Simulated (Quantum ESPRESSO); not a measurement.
# BaO (Fm-3m): phonons against volume

Wanted: mode Grüneisen parameters of BaO and a free-energy fit over volumes.

Main program and level: Quantum ESPRESSO 7.5; DFT PBE, scalar-relativistic, plane waves, GBRV ultrasoft pseudopotentials.

The database entry behind the starting cell differs from later determinations by our own check (about 0.7 % short), so it need not match the best structure at ambient conditions.

## Step 1: The structure

Symmetry: Fm-3m, No. 225, cubic system. The conventional cell has a = 5.500 Å, b = 5.500 Å, c = 5.500 Å, α = 90.00°, β = 90.00°, γ = 90.00°. Ba has 6 O at 2.75 Å nearest. Nearest to O lie 6 Ba at 2.75 Å. Farther neighbours and most contacts between anions are not listed.

As a file:

```cif
data_structure
_symmetry_space_group_name_H-M 'P 1'
_symmetry_Int_Tables_number 1
_cell_length_a 3.8891
_cell_length_b 3.8891
_cell_length_c 3.8891
_cell_angle_alpha 60.000
_cell_angle_beta 60.000
_cell_angle_gamma 60.000
_cell_volume 41.59
loop_
_atom_site_label
_atom_site_type_symbol
_atom_site_fract_x
_atom_site_fract_y
_atom_site_fract_z
_atom_site_occupancy
Ba1 Ba 0.00000 0.00000 0.00000 1
O2 O 0.50000 0.50000 0.50000 1
```

## Step 2: Probe on a coarse mesh

A cheap single point shows whether the cell is a metal or an insulator and how far it is from rest; that sets the k-mesh and the occupations of what follows.

File probe.in:

```
&control
   calculation = 'scf'
   prefix = 'x'
   outdir = './tmp'
   pseudo_dir = './pseudo'
   tprnfor = .true.
   tstress = .true.
   verbosity = 'high'
/
&system
   ibrav = 0
   nat = 2
   ntyp = 2
   ecutwfc = 45.0
   ecutrho = 270.0
   occupations = 'smearing'
   smearing = 'gaussian'
   degauss = 0.01
/
&electrons
   conv_thr = 1.0d-07
   mixing_beta = 0.7
   electron_maxstep = 100
/
ATOMIC_SPECIES
 Ba    137.3270  Ba.upf
 O      15.9990  O.upf
CELL_PARAMETERS angstrom
     0.000000000    2.750000000    2.750000000
     2.750000000    0.000000000    2.750000000
     2.750000000    2.750000000    0.000000000
ATOMIC_POSITIONS crystal
 Ba     0.000000000   0.000000000   0.000000000
 O      0.500000000   0.500000000   0.500000000
K_POINTS automatic
 6 6 6 0 0 0
```

Run with:

```sh
$ OMP_NUM_THREADS=1 mpirun -n 8 pw.x -nk 8 -in probe.in > probe.out
```

Output:

```text
Program PWSCF v.7.5

     This program is part of the open-source Quantum ESPRESSO suite
     for quantum simulation of materials; please cite
         "P. Giannozzi et al., J. Phys.:Condens. Matter 21 395502 (2009);
         "P. Giannozzi et al., J. Phys.:Condens. Matter 29 465901 (2017);
         "P. Giannozzi et al., J. Chem. Phys. 152 154105 (2020);
     in publications or presentations arising from this work. More details at

     Message from routine setup:
     using ibrav=0 with symmetry is DISCOURAGED, use correct ibrav instead

     G-vector sticks info
     --------------------
     sticks:   dense  smooth     PW     G-vecs:    dense   smooth      PW
     Sum        1003     673    211                20875    11575    1989

     Using Slab Decomposition

     bravais-lattice index     =            0
     lattice parameter (alat)  =       7.3493  a.u.
     unit-cell volume          =     280.6885 (a.u.)^3
     number of atoms/cell      =            2
     number of atomic types    =            2
     number of electrons       =        16.00
     number of Kohn-Sham states=           12
     kinetic-energy cutoff     =      45.0000  Ry
     charge density cutoff     =     270.0000  Ry
     scf convergence threshold =      1.0E-07
     mixing beta               =       0.7000
     number of iterations used =            8  plain     mixing
     Exchange-correlation= SLA  PW   PBE  PBE
                           (   1   4   3   4   0   0   0)

     celldm(1)=   7.349310  celldm(2)=   0.000000  celldm(3)=   0.000000
     celldm(4)=   0.000000  celldm(5)=   0.000000  celldm(6)=   0.000000

     crystal axes: (cart. coord. in units of alat)
               a(1) = (   0.000000   0.707107   0.707107 )
               a(2) = (   0.707107   0.000000   0.707107 )
               a(3) = (   0.707107   0.707107   0.000000 )

     reciprocal axes: (cart. coord. in units 2 pi/alat)
               b(1) = ( -0.707107  0.707107  0.707107 )
               b(2) = (  0.707107 -0.707107  0.707107 )
               b(3) = (  0.707107  0.707107 -0.707107 )

     PseudoPot. # 1 for Ba read from file:
     ./pseudo/Ba.upf
     Pseudo is Ultrasoft + core correction, Zval = 10.0
     Using radial grid of  907 points,  7 beta functions with:
                l(1) =   0
                l(2) =   0
                l(3) =   1
                l(4) =   1
                l(5) =   2
                l(6) =   2
                l(7) =   3
     Q(r) pseudized with  6 coefficients,  rinner =    1.700   1.700   1.700
                                                       1.700   1.700   1.700
                                                       1.700

     PseudoPot. # 2 for O  read from file:
     ./pseudo/O.upf
     Pseudo is Ultrasoft + core correction, Zval =  6.0
     Using radial grid of  737 points,  5 beta functions with:
                l(1) =   0
                l(2) =   0
                l(3) =   1
                l(4) =   1
                l(5) =   2
     Q(r) pseudized with  8 coefficients,  rinner =    0.900   0.900   0.900
                                                       0.900   0.900

     atomic species   valence    mass     pseudopotential
     Ba               10.00   137.32700     Ba( 1.00)
     O                 6.00    15.99900     O ( 1.00)

     48 Sym. Ops., with inversion, found

                                    s                        frac. trans.

      isym =  1     identity

 cryst.   s( 1) = (     1          0          0      )
                  (     0          1          0      )
                  (     0          0          1      )

 cart.    s( 1) = (  1.0000000 -0.0000000  0.0000000 )
                  ( -0.0000000  1.0000000  0.0000000 )
                  ( -0.0000000  0.0000000  1.0000000 )

      isym =  2     180 deg rotation - cart. axis [0,0,1]

 cryst.   s( 2) = (     0          1         -1      )
                  (     1          0         -1      )
                  (     0          0         -1      )

 cart.    s( 2) = ( -1.0000000  0.0000000  0.0000000 )
                  (  0.0000000 -1.0000000  0.0000000 )
                  (  0.0000000 -0.0000000  1.0000000 )

      isym =  3     180 deg rotation - cart. axis [0,1,0]

 cryst.   s( 3) = (     0         -1          1      )
                  (     0         -1          0      )
                  (     1         -1          0      )

 cart.    s( 3) = ( -1.0000000 -0.0000000 -0.0000000 )
                  (  0.0000000  1.0000000 -0.0000000 )
                  (  0.0000000  0.0000000 -1.0000000 )

      isym =  4     180 deg rotation - cart. axis [1,0,0]

 cryst.   s( 4) = (    -1          0          0      )
                  (    -1          0          1      )
                  (    -1          1          0      )

 cart.    s( 4) = (  1.0000000  0.0000000 -0.0000000 )
                  ( -0.0000000 -1.0000000 -0.0000000 )
                  ( -0.0000000 -0.0000000 -1.0000000 )

      isym =  5     180 deg rotation - cart. axis [1,1,0]

 cryst.   s( 5) = (    -1          0          1      )
[...]
cart.    s( 5) = ( -0.0000000  1.0000000 -0.0000000 )
[...]
isym =  6     180 deg rotation - cart. axis [1,-1,0]

 cryst.   s( 6) = (     0         -1          0      )
[...]
cart.    s( 6) = (  0.0000000 -1.0000000 -0.0000000 )
[...]
isym =  7      90 deg rotation - cart. axis [0,0,-1]

 cryst.   s( 7) = (     0          1          0      )
[...]
cart.    s( 7) = (  0.0000000  1.0000000  0.0000000 )
[...]
isym =  8      90 deg rotation - cart. axis [0,0,1]

 cryst.   s( 8) = (     1          0         -1      )
[...]
cart.    s( 8) = ( -0.0000000 -1.0000000  0.0000000 )
[...]
isym =  9     180 deg rotation - cart. axis [1,0,1]

 cryst.   s( 9) = (    -1          1          0      )
[...]
cart.    s( 9) = (  0.0000000  0.0000000  1.0000000 )
[...]
isym = 10     180 deg rotation - cart. axis [-1,0,1]

 cryst.   s(10) = (     0          0         -1      )
[...]
cart.    s(10) = ( -0.0000000  0.0000000 -1.0000000 )
[...]
isym = 11      90 deg rotation - cart. axis [0,1,0]

 cryst.   s(11) = (     0          0          1      )
[...]
cart.    s(11) = ( -0.0000000 -0.0000000  1.0000000 )
[...]
isym = 12      90 deg rotation - cart. axis [0,-1,0]

 cryst.   s(12) = (     1         -1          0      )
[...]
occupation numbers
     1.0000   1.0000   1.0000   1.0000   1.0000   1.0000   1.0000   1.0000
     0.0000   0.0000   0.0000   0.0000

          k = 0.2357 0.0000-0.0000 (  1431 PWs)   bands (ev):

   -16.7511  -6.2643  -1.4796  -1.4796  -1.3142   7.6136   8.4969   8.4969
    12.6185  13.6889  14.7527  14.7527

     occupation numbers
     1.0000   1.0000   1.0000   1.0000   1.0000   1.0000   1.0000   1.0000
     0.0000   0.0000   0.0000   0.0000

          k = 0.3536 0.1179-0.1179 (  1426 PWs)   bands (ev):

   -16.6359  -6.4921  -1.6170  -1.5898  -1.5657   7.4645   8.1138   8.2295
    12.4942  14.8042  15.8792  15.9048

     occupation numbers
     1.0000   1.0000   1.0000   1.0000   1.0000   1.0000   1.0000   1.0000
     0.0000   0.0000   0.0000   0.0000

          k =-0.2357-0.4714 0.4714 (  1435 PWs)   bands (ev):

   -16.5390  -6.7095  -1.8666  -1.6278  -1.5735   7.4253   7.7442   7.7806
    13.4606  15.0740  16.5609  17.1723

     occupation numbers
     1.0000   1.0000   1.0000   1.0000   1.0000   1.0000   1.0000   1.0000
     0.0000   0.0000   0.0000   0.0000

          k =-0.1179-0.3536 0.3536 (  1427 PWs)   bands (ev):

   -16.5624  -6.6874  -1.9204  -1.5215  -1.4455   7.2091   7.5028   8.2022
    13.7283  14.9911  15.6319  16.6799

     occupation numbers
     1.0000   1.0000   1.0000   1.0000   1.0000   1.0000   1.0000   1.0000
     0.0000   0.0000   0.0000   0.0000

          k = 0.0000-0.2357 0.2357 (  1416 PWs)   bands (ev):

[...]
occupation numbers
[...]
k = 0.4714 0.0000-0.0000 (  1439 PWs)   bands (ev):

[...]
occupation numbers
[...]
k =-0.1179-0.5893 0.5893 (  1435 PWs)   bands (ev):

[...]
occupation numbers
[...]
k =-0.0000-0.4714 0.4714 (  1430 PWs)   bands (ev):

[...]
occupation numbers
[...]
k =-0.7071 0.0000 0.0000 (  1428 PWs)   bands (ev):

   -16.4828  -6.2619  -2.8909  -1.9379  -1.9379   8.7449   8.7449   8.9813
    10.9497  15.1005  17.4953  18.0380

     occupation numbers
     1.0000   1.0000   1.0000   1.0000   1.0000   1.0000   1.0000   1.0000
     0.0000   0.0000   0.0000   0.0000

          k =-0.2357-0.4714 0.7071 (  1429 PWs)   bands (ev):

   -16.5440  -6.5494  -2.0334  -1.9939  -1.4677   7.6560   7.8997   8.5838
    12.5749  15.1050  16.2301  16.6396

     occupation numbers
     1.0000   1.0000   1.0000   1.0000   1.0000   1.0000   1.0000   1.0000
     0.0000   0.0000   0.0000   0.0000

          k =-0.1179-0.3536 0.5893 (  1430 PWs)   bands (ev):

   -16.4970  -6.5740  -2.2215  -2.2133  -1.4089   7.4619   8.3819   8.3980
    13.6825  13.8966  16.4906  17.2971

     occupation numbers
     1.0000   1.0000   1.0000   1.0000   1.0000   1.0000   1.0000   1.0000
     0.0000   0.0000   0.0000   0.0000

          k =-0.7071 0.2357 0.0000 (  1430 PWs)   bands (ev):

   -16.4782  -6.4210  -2.6760  -2.2023  -1.5269   7.8306   8.6985   8.8522
    12.2164  15.0498  15.8007  18.3332

     occupation numbers
     1.0000   1.0000   1.0000   1.0000   1.0000   1.0000   1.0000   1.0000
     0.0000   0.0000   0.0000   0.0000

     the Fermi energy is    10.2200 ev

!    total energy              =    -102.79856298 Ry
     estimated scf accuracy    <       0.00000007 Ry
     smearing contrib. (-TS)   =      -0.00000000 Ry
     internal energy E=F+TS    =    -102.79856298 Ry

     The total energy is F=E-TS. E is the sum of the following terms:
     one-electron contribution =      -9.49630607 Ry
     hartree contribution      =      14.47408427 Ry
     xc contribution           =     -35.20120802 Ry
     ewald contribution        =     -72.57513317 Ry

     convergence has been achieved in  20 iterations

     negative rho (up, down):  8.561E-02 0.000E+00

     Forces acting on atoms (cartesian axes, Ry/au):

     atom    1 type  1   force =     0.00000000   -0.00000000   -0.00000000
     atom    2 type  2   force =     0.00000000    0.00000000    0.00000000
     The non-local contrib.  to forces
     atom    1 type  1   force =     0.00000000   -0.00000000    0.00000000
     atom    2 type  2   force =    -0.00000000   -0.00000000   -0.00000000
     The ionic contribution  to forces
     atom    1 type  1   force =    -0.00000000   -0.00000000   -0.00000000
     atom    2 type  2   force =    -0.00000000    0.00000000   -0.00000000
     The local contribution  to forces
     atom    1 type  1   force =    -0.00000000   -0.00000000   -0.00000000
     atom    2 type  2   force =     0.00000000    0.00000000    0.00000000
     The core correction contribution to forces
     atom    1 type  1   force =     0.00000000    0.00000000   -0.00000000
     atom    2 type  2   force =     0.00000000    0.00000000    0.00000000
     The Hubbard contrib.    to forces
     atom    1 type  1   force =     0.00000000    0.00000000    0.00000000
     atom    2 type  2   force =     0.00000000    0.00000000    0.00000000
     The SCF correction term to forces
     atom    1 type  1   force =     0.00000000   -0.00000000   -0.00000000
     atom    2 type  2   force =     0.00000000    0.00000000    0.00000000

     Total force =     0.000000     Total SCF correction =     0.000000

     Computing stress (Cartesian axis) and pressure

     negative rho (up, down):  8.561E-02 0.000E+00
          total   stress  (Ry/bohr**3)                   (kbar)     P=       39.16
   0.00026618  -0.00000000  -0.00000000           39.16       -0.00       -0.00
  -0.00000000   0.00026618  -0.00000000           -0.00       39.16       -0.00
  -0.00000000  -0.00000000   0.00026618           -0.00       -0.00       39.16

     kinetic stress (kbar)   9966.42      0.00      0.00
                                0.00   9966.42     -0.00
                               -0.00      0.00   9966.42

     local   stress (kbar)   2535.68      0.00      0.00
                                0.00   2535.68      0.00
                                0.00      0.00   2535.68

     nonloc. stress (kbar)   1077.81     -0.00     -0.00
                               -0.00   1077.81     -0.00
                               -0.00     -0.00   1077.81

     hartree stress (kbar)   2528.56      0.00      0.00
                                0.00   2528.56      0.00
                                0.00      0.00   2528.56

     exc-cor stress (kbar)   7716.73     -0.00      0.00
                               -0.00   7716.73      0.00
                                0.00      0.00   7716.73

     corecor stress (kbar) -11107.50     -0.00     -0.00
                               -0.00 -11107.50     -0.00
                               -0.00     -0.00 -11107.50

     ewald   stress (kbar) -12678.55     -0.00      0.00
                               -0.00 -12678.55      0.00
                                0.00      0.00 -12678.55

     hubbard stress (kbar)      0.00      0.00      0.00
                                0.00      0.00      0.00
[...]
DFT-D   stress (kbar)      0.00      0.00      0.00
[...]
XDM     stress (kbar)      0.00      0.00      0.00
[...]
dft-nl  stress (kbar)      0.00      0.00      0.00
                                0.00      0.00      0.00
                                0.00      0.00      0.00

     TS-vdW  stress (kbar)      0.00      0.00      0.00
                                0.00      0.00      0.00
                                0.00      0.00      0.00

     MDB     stress (kbar)      0.00      0.00      0.00
                                0.00      0.00      0.00
                                0.00      0.00      0.00

     3D-RISM stress (kbar)      0.00      0.00      0.00
                                0.00      0.00      0.00
                                0.00      0.00      0.00

     Writing all to output data dir ./tmp/x.save/ :
     XML data file, charge density, pseudopotentials, collected wavefunctions

   JOB DONE.
```

It took 3.3 s on 8 MPI ranks of Arm Neoverse V1, shared host; 26 s of CPU time.

This step gave:

| Item | Value |
| --- | --- |
| volume per atom | 20.80 Å³ |
| pressure | 3.916 GPa |
| gap on the k-mesh | 1.968 eV |

The start is under 3.9 GPa at this level and looks like an insulator or semiconductor on this mesh.

(Part 1 of 9 ends here.)

[Logs are printed without paths, hosts, clocks, repeated set-up lines and the standing remarks that a program may print on its own settings, such as how far it seeks lower states.]

[Hosts, paths, dates, database ids (printed as entryN), source tags and the programs' standing remarks are cut or masked in the printed files.]

[A step with changed settings may run another functional than the one named; its input shows which.]

[Of the runs on displaced cells, only some may be shown.]
